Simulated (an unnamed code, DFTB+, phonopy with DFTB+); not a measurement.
# KCaF3 (Pm-3m): a ladder of cost for phonons

What does a cheap method lose on the vibrations of KCaF3 (Pm-3m)?

Main program and level: unnamed code; DFT LDA, scalar-relativistic, plane waves, PAW (first level).

**1. Starting point**

The structure is cubic, space group Pm-3m (No. 221). The conventional cell has a = 4.482 Å, b = 4.482 Å, c = 4.482 Å, α = 90.00°, β = 90.00°, γ = 90.00°. Nearest to K lie 12 F at 3.17 Å. Ca has 6 F at 2.24 Å nearest. F has 2 Ca at 2.24 Å and 4 K at 3.17 Å nearest. Farther neighbours and most contacts between anions are not listed.

**2. A probe with smearing**

A cheap run with smearing and empty bands tells whether the crystal has a gap, which sets the smearing width and the k meshes later on.

The input, input.yaml:

```yaml
crystal:
  lattice:
    - [4.481726, 0.0, 0.0]
    - [0.0, 4.481726, 0.0]
    - [0.0, 0.0, 4.481726]
  atoms:
    - { symbol: K, position: [0.5, 0.5, 0.5] }
    - { symbol: Ca, position: [0.0, 0.0, 0.0] }
    - { symbol: F, position: [0.0, 0.5, 0.0] }
    - { symbol: F, position: [0.0, 0.0, 0.5] }
    - { symbol: F, position: [0.5, 0.0, 0.0] }
kpoints:
  mp_grid: { grid: [4, 4, 4] }
hamiltonian:
  xc: lda
scf:
  occupations: { method: gaussian, width: 0.1 }
output:
  forces: true
  stress: true
  eigenvalues: true
```

Command:

```bash
> dft run input.yaml --threads 2 --pin off --max-ram 5120MiB --backend cpu --events-out ev --progress --plain --runs-dir out
```

Numbers of over 12 decimals in the logs are rounded to 6 here.

Output:

```text
Engine: dft, x86_64-unknown-linux-gnu
Pseudopotentials: kind: paw
Pseudopotential: K, paw, valence charge 9, recommended cutoff 420 eV (normal), K.paw
Pseudopotential: Ca, paw, valence charge 10, recommended cutoff 420 eV (normal), Ca.paw
Pseudopotential: F, paw, valence charge 7, recommended cutoff 420 eV (normal), F.paw
Functional definition: SPW92
  exchange = slater_x
  correlation = pw_c
Crystal: 5 atoms, lattice volume = 90.019 Å³
Basis set: ecut = 420 eV, 1791 PW (Γ)
Bands: 25, of which v1, the nominal top of the filled ones, is band 20 counted from 1 (19 counted from 0)
Symmetry: 48 space group operations
Space group: Pm-3m (ITA 221), of the structure as read, at distance tolerance 4.5e-5 Å
k-points: 10 of 64
Non-local potential: K, projectors of the file, l = 0: 3, l = 1: 2, l = 2: 2
Non-local potential: Ca, projectors of the file, l = 0: 3, l = 1: 2, l = 2: 2
[...]
Σ components = -5658.954248   (vs F -5658.954248, Δ=0.00e0)
--- Forces (eV/Å), atoms counted from 1 ---
  atom   1  K     -0.00000000     0.00000000     0.00000000
  atom   2  Ca    -0.00000000     0.00000000    -0.00000000
  atom   3  F      0.00000000    -0.00000000     0.00000000
  atom   4  F      0.00000000     0.00000000     0.00000000
  atom   5  F     -0.00000000    -0.00000000     0.00000000
  max |Σ_I F_I| component: 2.99e-29 eV/Å
--- Stress (GPa, compression-positive) ---
       -5.324195      -0.000000      -0.000000
       -0.000000      -5.324195       0.000000
        0.000000       0.000000      -5.324195
  P = ⅓ Tr σ = -5.3242 GPa (-53.242 kbar)
--- Band table (eV; the first three rows and the last of 10) ---
  k-point 0: bands = [... 16 lower, 0.3454, 0.5535, 0.5535, 0.5535, 6.5419, 9.4336, 9.4336, 9.4336]
  k-point 1: bands = [... 16 lower, 0.2480, 0.2801, 0.5124, 0.5124, 7.2961, 9.6004, 9.7911, 9.7911]
  k-point 2: bands = [... 16 lower, 0.0999, 0.2165, 0.4848, 0.4848, 8.6398, 9.2383, 9.8064, 10.2333]
  k-point 9: bands = [... 16 lower, -0.5620, 0.7341, 0.7341, 0.7341, 10.2357, 10.2357, 10.2357, 10.5887]
[key lines of the parts left out:]
SCF converged after 6 iterations
Free energy (F): -5658.954248 eV
Fermi energy:    3.639001 eV
```

The job ended after 0.32 s (2 threads of AMD EPYC 9R45, shared host; peak memory 0.37 GiB; 0.54 s of CPU time).

Numbers from this step:

```
pressure          : -5.324 GPa
gap on the k-mesh : 5.808 eV
volume per atom   : 18.00 Å³
```

A gap of 5.8 eV opens on this mesh, so the crystal is taken as an insulator; the start stands at -5.3 GPa.

**3. Relaxing the cell and atoms**

Harmonic phonons need atoms free of forces, and the cell at zero pressure is wanted, so the reference level first brings cell and atoms to rest.

input.yaml, the sections that differ from step 2:

```yaml
kpoints:
  mp_grid: { grid: [6, 6, 6] }
scf:
  occupations: { method: gaussian, width: 0.02 }
output:
  forces: true
  stress: true
  eigenvalues: true
  write_density: true
  write_potential: true
  elf: true
  volumetric_format: npy
relax:
  adjacent_minimum: "off"
  f_tol: 0.005
  max_steps: 80
  cell: { stress_tol: 0.05 }
# crystal, hamiltonian: as in step 2
```

Output:

```text
[...]
Crystal: 5 atoms, lattice volume = 90.019 Å³
Basis set: ecut = 420 eV, 1791 PW (Γ)
Bands: 25, of which v1, the nominal top of the filled ones, is band 20 counted from 1 (19 counted from 0)
Symmetry: 48 space group operations
[...]
k-points: 20 of 216
[...]
SCF iter   1: F=—  HF=-5659.005076 eV  |F-HF|=—  |Δ(HF+E_count)|=         —  Δρ=1.65e-2  dr2=1.81e-1  ethr=1.77e-3  ⟨swp⟩=9.2  Hψ=2793  notcnv=0
[...]
SCF iter   6: F=-5658.954761 eV  HF=-5658.954761 eV  |F-HF|=4.53e-9  |Δ(HF+E_count)|=   8.38e-7  Δρ=3.37e-6  dr2=1.53e-8  ethr=2.50e-10  ⟨swp⟩=11.8  Hψ=3374  notcnv=0
SCF 1 converged in 6 iterations: F = -5658.954761 eV  dr2 = 1.53e-8
[...]
relax step   1: F+E_penalty+E_count = -5658.95476090 eV  Δ(F+E_penalty+E_count) = +0.000e0 eV  max|allowed force component| = 1.255e-29 eV/Å  Δτ_max = 0.0000 Å  P = -5.324 GPa  Ω = 90.019 Å³  (6 SCF iters, dr2 threshold 1.00e-7 eV, accepted)
[...]
relax step   2: F+E_penalty+E_count = -5659.13542861 eV  Δ(F+E_penalty+E_count) = -1.807e-1 eV  max|allowed force component| = 6.202e-30 eV/Å  Δτ_max = 0.0000 Å  P = -0.987 GPa  Ω = 82.606 Å³  energy of the carried Pulay correction = +2.772e-2 eV  (6 SCF iters, dr2 threshold 5.00e-7 eV, accepted)
[...]
relax step   4: F+E_penalty+E_count = -5659.14470183 eV  Δ(F+E_penalty+E_count) = +7.189e-4 eV  max|allowed force component| = 2.748e-29 eV/Å  Δτ_max = 0.0000 Å  P = -0.004 GPa  Ω = 81.293 Å³  energy of the carried Pulay correction = +3.287e-2 eV  (5 SCF iters, dr2 threshold 6.25e-8 eV, accepted)
[...]
relax step   6: F+E_penalty+E_count = -5659.12995485 eV  Δ(F+E_penalty+E_count) = -3.252e-3 eV  max|allowed force component| = 2.148e-29 eV/Å  Δτ_max = 0.0000 Å  P = +0.020 GPa  Ω = 80.675 Å³  energy of the carried Pulay correction = +2.351e-3 eV  (5 SCF iters, dr2 threshold 5.00e-7 eV, accepted)
[...]
relax step   7: F+E_penalty+E_count = -5659.12714622 eV  Δ(F+E_penalty+E_count) = +2.809e-3 eV  max|allowed force component| = 1.896e-29 eV/Å  Δτ_max = 0.0000 Å  P = -0.018 GPa  Ω = 80.675 Å³  stress off target by 1.75e-2 GPa  SCF on the basis re-selected at this cell (its energy is not comparable with the rows above)  (6 SCF iters)
[...]
SCF converged after 6 iterations
Free energy (F): -5659.127146 eV
[...]
Internal energy: -5659.127146 eV  (E = F + TS)
E sigma→0 (E₀):  -5659.127146 eV
Fermi energy:    4.698115 eV
[...]
--- Stress (GPa, compression-positive) ---
       -0.017544       0.000000      -0.000000
        0.000000      -0.017544       0.000000
       -0.000000       0.000000      -0.017544
  P = ⅓ Tr σ = -0.0175 GPa (-0.175 kbar)
--- Band table (eV; the first three rows and the last of 20) ---
  k-point 0: bands = [... 16 lower, 1.0809, 1.4398, 1.4398, 1.4398, 7.8530, 10.5959, 10.5959, 10.5959, ... 1 higher]
  k-point 1: bands = [... 16 lower, 1.0380, 1.1265, 1.4176, 1.4176, 8.2412, 10.6941, 10.8141, 10.8141, ... 1 higher]
  k-point 2: bands = [... 16 lower, 0.8984, 0.9559, 1.3827, 1.3827, 9.1930, 10.9276, 11.0669, 11.3193, ... 1 higher]
  k-point 19: bands = [... 16 lower, 0.0509, 1.5431, 1.5431, 1.5431, 11.4379, 11.4379, 11.4379, 12.1427, ... 1 higher]
--- Relaxed structure (5 steps of the walk, 5 accepted, 2 SCFs on fresh bases) ---
  F+E_penalty+E_count = -5659.12714622 eV   max|allowed force component| = 1.896e-29 eV/Å   (the final SCF, on the basis selected at the relaxed cell)
  cell:  # Å, volume = 80.6752 Å³
    - [4.320958, 0, 0]
    - [0, 4.320958, 0.0]
    - [0, 0.0, 4.320958]
  atoms:
    - { symbol: K, position: [0.500000, 0.500000, 0.500000] }
    - { symbol: Ca, position: [0, 0, 0] }
    - { symbol: F, position: [0, 0.500000, 0] }
    - { symbol: F, position: [0, 0, 0.500000] }
    - { symbol: F, position: [0.500000, 0, 0] }
```

Run time: 3.2 s. Hardware: 2 threads; peak memory 0.43 GiB; 5.8 s of CPU time.

The steps of the relaxation:

| step | energy less that of the first step (eV) | largest force component (eV/Å) | pressure (GPa) | volume (Å³) |
| --- | --- | --- | --- | --- |
| 1 | 0.0000 | 0.0000 | -5.32 | 90.02 |
| 2 | -0.1807 | 0.0000 | -0.99 | 82.61 |
| 3 | -0.1907 | 0.0000 | 0.16 | 81.09 |
| 4 | -0.1899 | 0.0000 | 0.00 | 81.29 |
| 5* | -0.1719 | 0.0000 | -0.48 | 81.29 |
| 6 | -0.1752 | 0.0000 | 0.02 | 80.68 |
| 7* | -0.1724 | 0.0000 | -0.02 | 80.68 |

Relaxation steps marked * repeat the geometry before them on a plane-wave basis chosen anew for their cell, so energy and pressure can jump there.

Forces are held to the 48 operations that the run works with; a distortion that breaks them can't arise in this run.

| conventional cell, symmetrised | before | after | change |
| --- | --- | --- | --- |
| a (Å) | 4.482 | 4.321 | -3.6 % |
| b (Å) | 4.482 | 4.321 | -3.6 % |
| c (Å) | 4.482 | 4.321 | -3.6 % |
| volume (Å³/atom) | 18.00 | 16.14 | -10.4 % |

Worked out from the results:

```
pressure          : -0.01754 GPa
gap on the k-mesh : 6.310 eV
volume per atom   : 16.14 Å³
```

**4. Relaxing the cell and atoms**

The search is taken up again from its last cell.

input.yaml, the sections that differ from step 3:

```yaml
crystal:
  lattice:
    - [4.3209580986, 0.0, 0.0]
    - [0.0, 4.3209580986, 0.0]
    - [0.0, 0.0, 4.3209580986]
  atoms:
    - { symbol: K, position: [0.5, 0.5, 0.5] }
    - { symbol: Ca, position: [0.0, 0.0, 0.0] }
    - { symbol: F, position: [0.0, 0.5, 0.0] }
    - { symbol: F, position: [0.0, 0.0, 0.5] }
    - { symbol: F, position: [0.5, 0.0, 0.0] }
output:
  forces: true
  stress: true
  eigenvalues: true
# kpoints, hamiltonian, scf, relax: as in step 3
```

Output:

```text
[...]
Crystal: 5 atoms, lattice volume = 80.675 Å³
Basis set: ecut = 420 eV, 1575 PW (Γ)
Bands: 25, of which v1, the nominal top of the filled ones, is band 20 counted from 1 (19 counted from 0)
Symmetry: 48 space group operations
[...]
k-points: 20 of 216
[...]
SCF iter   1: F=—  HF=-5659.179095 eV  |F-HF|=—  |Δ(HF+E_count)|=         —  Δρ=1.76e-2  dr2=1.81e-1  ethr=1.77e-3  ⟨swp⟩=8.8  Hψ=2680  notcnv=0
[...]
SCF iter   6: F=-5659.127146 eV  HF=-5659.127146 eV  |F-HF|=1.86e-9  |Δ(HF+E_count)|=   7.42e-7  Δρ=4.10e-6  dr2=2.40e-8  ethr=2.50e-10  ⟨swp⟩=8.4  Hψ=2261  notcnv=0
SCF 1 converged in 6 iterations: F = -5659.127146 eV  dr2 = 2.40e-8
[...]
relax step   1: F+E_penalty+E_count = -5659.12714621 eV  Δ(F+E_penalty+E_count) = +0.000e0 eV  max|allowed force component| = 1.651e-29 eV/Å  Δτ_max = 0.0000 Å  P = -0.017 GPa  Ω = 80.675 Å³  (6 SCF iters, dr2 threshold 1.00e-7 eV, accepted)
[...]
eigensolver tolerance schedule: the retry pair's looser diagonalisation over-reported the residual by 3128.00 of it (diagonalisation noise at 0.26 of the residual, at the tolerance the schedule requests for it); recorded, not acted on — ethr = c·dr2/N_el stays at c = 1.0e-1
[...]
SCF 2 converged in 5 iterations: F = -5659.127146 eV  dr2 = 6.54e-12
relax step   2: F+E_penalty+E_count = -5659.12714622 eV  Δ(F+E_penalty+E_count) = -4.445e-9 eV  max|allowed force component| = 1.145e-29 eV/Å  Δτ_max = 0.0000 Å  P = -0.018 GPa  Ω = 80.675 Å³  stress off target by 1.75e-2 GPa  SCF on the basis re-selected at this cell (its energy is not comparable with the rows above)  (5 SCF iters)
basis re-selected at this cell: Δ(F+E_penalty+E_count) = -4.445e-9 eV, ΔP = -0.000 GPa vs the last step (what re-selecting the basis moved, of the pressure what is left beyond the Pulay correction that the steps carried, after the strain that the cell walked since its last selection, with what the two solves' SCF thresholds leave and, on support functions, any second-order correction that the steps lacked; it is no m [...]
SCF converged after 5 iterations
Free energy (F): -5659.127146 eV
[...]
Internal energy: -5659.127146 eV  (E = F + TS)
E sigma→0 (E₀):  -5659.127146 eV
Fermi energy:    4.698115 eV
[...]
--- Stress (GPa, compression-positive) ---
       -0.017538      -0.000000       0.000000
       -0.000000      -0.017538       0.000000
        0.000000       0.000000      -0.017538
  P = ⅓ Tr σ = -0.0175 GPa (-0.175 kbar)
--- Band table (eV; the first three rows and the last of 20) ---
  k-point 0: bands = [... 16 lower, 1.0809, 1.4398, 1.4398, 1.4398, 7.8530, 10.5959, 10.5959, 10.5959, ... 1 higher]
  k-point 1: bands = [... 16 lower, 1.0380, 1.1265, 1.4176, 1.4176, 8.2412, 10.6941, 10.8141, 10.8141, ... 1 higher]
  k-point 2: bands = [... 16 lower, 0.8984, 0.9559, 1.3827, 1.3827, 9.1930, 10.9276, 11.0669, 11.3193, ... 1 higher]
  k-point 19: bands = [... 16 lower, 0.0509, 1.5431, 1.5431, 1.5431, 11.4379, 11.4379, 11.4379, 12.1427, ... 1 higher]
--- Relaxed structure (1 steps of the walk, 1 accepted, 1 SCFs on fresh bases) ---
[...]
cell:  # Å, volume = 80.6752 Å³
    - [4.3209580986, 0.0, 0.0]
    - [0.0, 4.3209580986, 0.0]
    - [0.0, 0.0, 4.3209580986]
  atoms:
    - { symbol: K, position: [0.5, 0.5, 0.5] }
    - { symbol: Ca, position: [0.0, 0.0, 0.0] }
    - { symbol: F, position: [0.0, 0.5, 0.0] }
    - { symbol: F, position: [0.0, 0.0, 0.5] }
    - { symbol: F, position: [0.5, 0.0, 0.0] }
```

The job ended after 0.89 s (2 threads; peak memory 0.42 GiB).

Little changed from the start: no atom moved by 0.005 Å and no cell edge by 0.1 %.

**5. Tight relaxation**

Linear response wants forces and stress near zero, so the relaxation is tightened. Mesh or smearing change with it, which can move the cell a little.

input.yaml, the sections that differ from step 4:

```yaml
kpoints:
  mp_grid: { grid: [8, 8, 8] }
scf:
  occupations: { method: fixed }
output:
  forces: true
  stress: true
  eigenvalues: true
  write_density: true
  write_potential: true
  elf: true
  volumetric_format: npy
relax:
  adjacent_minimum: "off"
  f_tol: 0.001
  max_steps: 60
  cell: { stress_tol: 0.01 }
# crystal, hamiltonian: as in step 4
```

Output:

```text
[...]
Crystal: 5 atoms, lattice volume = 80.675 Å³
Basis set: ecut = 420 eV, 1575 PW (Γ)
Bands: 25, of which v1, the nominal top of the filled ones, is band 20 counted from 1 (19 counted from 0)
Symmetry: 48 space group operations
[...]
k-points: 35 of 512
[...]
SCF iter   1: F=—  HF=-5659.179294 eV  |F-HF|=—  |Δ(HF+E_count)|=         —  Δρ=1.76e-2  dr2=1.82e-1  ethr=1.77e-3  ⟨swp⟩=4.8  Hψ=3513  notcnv=0  defer=71
[...]
SCF iter   6: F=-5659.127259 eV  HF=-5659.127259 eV  |F-HF|=2.92e-9  |Δ(HF+E_count)|=   7.07e-7  Δρ=4.75e-6  dr2=2.60e-8  ethr=2.50e-10  ⟨swp⟩=13.6  Hψ=7309  notcnv=0
SCF 1 converged in 6 iterations: F = -5659.127259 eV  dr2 = 2.60e-8
[...]
relax step   1: F+E_penalty+E_count = -5659.12725910 eV  Δ(F+E_penalty+E_count) = +0.000e0 eV  max|allowed force component| = 1.261e-29 eV/Å  Δτ_max = 0.0000 Å  P = -0.017 GPa  Ω = 80.675 Å³  (6 SCF iters, dr2 threshold 1.00e-7 eV, accepted)
[...]
relax step   2: F+E_penalty+E_count = -5659.12732352 eV  Δ(F+E_penalty+E_count) = -6.442e-5 eV  max|allowed force component| = 5.785e-30 eV/Å  Δτ_max = 0.0000 Å  P = -0.003 GPa  Ω = 80.659 Å³  energy of the carried Pulay correction = +6.340e-5 eV  (4 SCF iters, dr2 threshold 7.12e-10 eV, accepted)
[...]
relax step   3: F+E_penalty+E_count = -5659.12732352 eV  Δ(F+E_penalty+E_count) = -4.638e-11 eV  max|allowed force component| = 1.427e-29 eV/Å  Δτ_max = 0.0000 Å  P = -0.004 GPa  Ω = 80.659 Å³  stress off target by 4.43e-3 GPa  SCF on the basis re-selected at this cell (its energy is not comparable with the rows above)  (5 SCF iters)
[...]
SCF converged after 5 iterations
Free energy (F): -5659.127324 eV
[...]
Internal energy: -5659.127324 eV  (E = F + TS)
E sigma→0 (E₀):  -5659.127324 eV
Fermi energy:    1.544707 eV
[...]
--- Stress (GPa, compression-positive) ---
       -0.004427       0.000000      -0.000000
        0.000000      -0.004427       0.000000
       -0.000000       0.000000      -0.004427
  P = ⅓ Tr σ = -0.0044 GPa (-0.044 kbar)
--- Band table (eV; the first three rows and the last of 35) ---
  k-point 0: bands = [... 16 lower, 1.0823, 1.4416, 1.4416, 1.4416, 7.8556, 10.5981, 10.5981, 10.5981, ... 1 higher]
  k-point 1: bands = [... 16 lower, 1.0571, 1.2529, 1.4283, 1.4283, 8.0793, 10.6545, 10.7240, 10.7240, ... 1 higher]
  k-point 2: bands = [... 16 lower, 0.9691, 0.9979, 1.4006, 1.4006, 8.6755, 10.8057, 11.0050, 11.0538, ... 1 higher]
  k-point 34: bands = [... 16 lower, 0.0521, 1.5447, 1.5447, 1.5447, 11.4402, 11.4402, 11.4402, 12.1457, ... 1 higher]
--- Relaxed structure (2 steps of the walk, 2 accepted, 1 SCFs on fresh bases) ---
[...]
cell:  # Å, volume = 80.6591 Å³
    - [4.320670, 0, 0]
    - [0, 4.320670, 0]
    - [0, 0, 4.320670]
  atoms:
    - { symbol: K, position: [0.5, 0.5, 0.5] }
    - { symbol: Ca, position: [0, 0, 0] }
    - { symbol: F, position: [0, 0.5, 0] }
    - { symbol: F, position: [0, 0, 0.5] }
    - { symbol: F, position: [0.5, 0, 0] }
```

Run time: 1.9 s. Hardware: 2 threads; peak memory 0.43 GiB.

Little changed from the start: no atom moved by 0.005 Å and no cell edge by 0.1 %.

Numbers from this step:

```
pressure          : -0.004427 GPa
gap on the k-mesh : 6.311 eV
volume per atom   : 16.13 Å³
```

The pressure is down to 0.004 GPa, small enough for phonons.

(Part 1 of 4 ends here.)

[Host names and launcher messages were left out of these logs when they were recorded.]

[Logs are printed without paths, hosts, clocks, repeated set-up lines and the standing remarks that a program may print on its own settings, such as how far it seeks lower states.]

[Hosts, paths, dates, database ids (printed as entryN), source tags and the programs' standing remarks are cut or masked in the printed files.]
